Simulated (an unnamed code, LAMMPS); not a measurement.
## Liquid aqueous KCl at 298 K (187 atoms): a reference run and its variants

Density of this cell: 1.17 g/cm³. The cell holds 187 atoms: 59 O, 118 H, 5 K and 5 Cl. Cell: a = 12.675 Å, b = 12.675 Å, c = 12.675 Å, α = 90.0°, β = 90.0°, γ = 90.0°. 59 H2O, 5 K+, 5 Cl- placed at random, at 1.17 g/cm³; overlaps pushed apart, then 10 ps at 398 K with Joung-Cheatham ions (J. Phys. Chem. B 112, 9020 (2008)); SPC/E water (Berendsen, Grigera and Straatsma, J. Phys. Chem. 91, 6269 (1987)). Snapshot after 20 ps at 298 K and fixed volume. The starting density is a measured one.

Geometry: as in the input.

Reference run: Kohn-Sham DFT, PBE, PAW (set soft_2), plane waves (unnamed code), cutoff 420 eV, Γ point, fermi-dirac smearing of 0.025 eV.

| Item | Value |
| --- | --- |
| r.m.s. force component | 0.5489 eV/Å |
| pressure | -1.233 GPa |
| gap (highest filled to lowest empty level) | 3.716 eV |
| SCF cycles | 9 |
| time | 3 s on 1 × NVIDIA H100 80GB HBM3 with 5 threads of AMD EPYC 7R13 (Zen 3), shared host |

Q: Estimate how much each variant changes the results, and its time and memory.
- functional HSE06
- functional r2SCAN (500 eV)
- functional LDA
- functional PBE0
- functional PBEsol
- functional B3LYP
- crystal.symmetry.detect = false and hamiltonian.pseudopotentials.kind = "nc"

Differences are against the plane-wave reference (Kohn-Sham DFT, PBE, PAW (set soft_2), plane waves), whose r.m.s. force component is 0.549 eV/Å. Times are for 1 × NVIDIA H100 80GB HBM3 with 5 threads of AMD EPYC 7R13 (Zen 3), shared host. The reference's time includes grids, which some other runs skip.

```csv
run,"Δ force, r.m.s. (meV/Å)",share of r.m.s. force (%),Δ pressure (GPa),Δ gap (eV),cycles,time,host memory (GiB),planned on the GPU (GiB)
reference,-,-,-,-,9,3 s,1.3,5.3
functional HSE06,348,63.3,-2.03,1.80,15,45 s,5.2,6
functional r2SCAN (500 eV),259,47.2,-2.09,0.585,9,7.2 s,1.7,6.3
functional LDA,170,31.0,-1.89,-0.274,10,4.5 s,1.3,5.3
functional PBE0,349,63.6,-2.05,2.57,16,52 s,5.2,6
functional PBEsol,99.8,18.2,-0.692,-0.0269,9,5.8 s,1.3,5.3
functional B3LYP,317,57.8,-1.30,2.02,23,51 s,5.2,6
crystal.symmetry.detect = false and hamiltonian.pseudopotentials.kind = "nc",24.8,4.52,-0.162,-0.0224,12,7.4 s,2.0,14
```

Among the changes of functional, dispersion, potentials or spin set against this reference that can be judged, functional PBE0 moves the forces most, by 349 meV/Å r.m.s. (64 %). Left aside here: crystal.symmetry.detect = false and hamiltonian.pseudopotentials.kind = "nc" (25 meV/Å). The gap changes by +1.80 eV with HSE06. 

[Logs are printed without paths, hosts, clocks, repeated set-up lines and the standing remarks that a program may print on its own settings, such as how far it seeks lower states.]

[Hosts, paths, dates, database ids (printed as entryN), source tags and the programs' standing remarks are cut or masked in the printed files.]
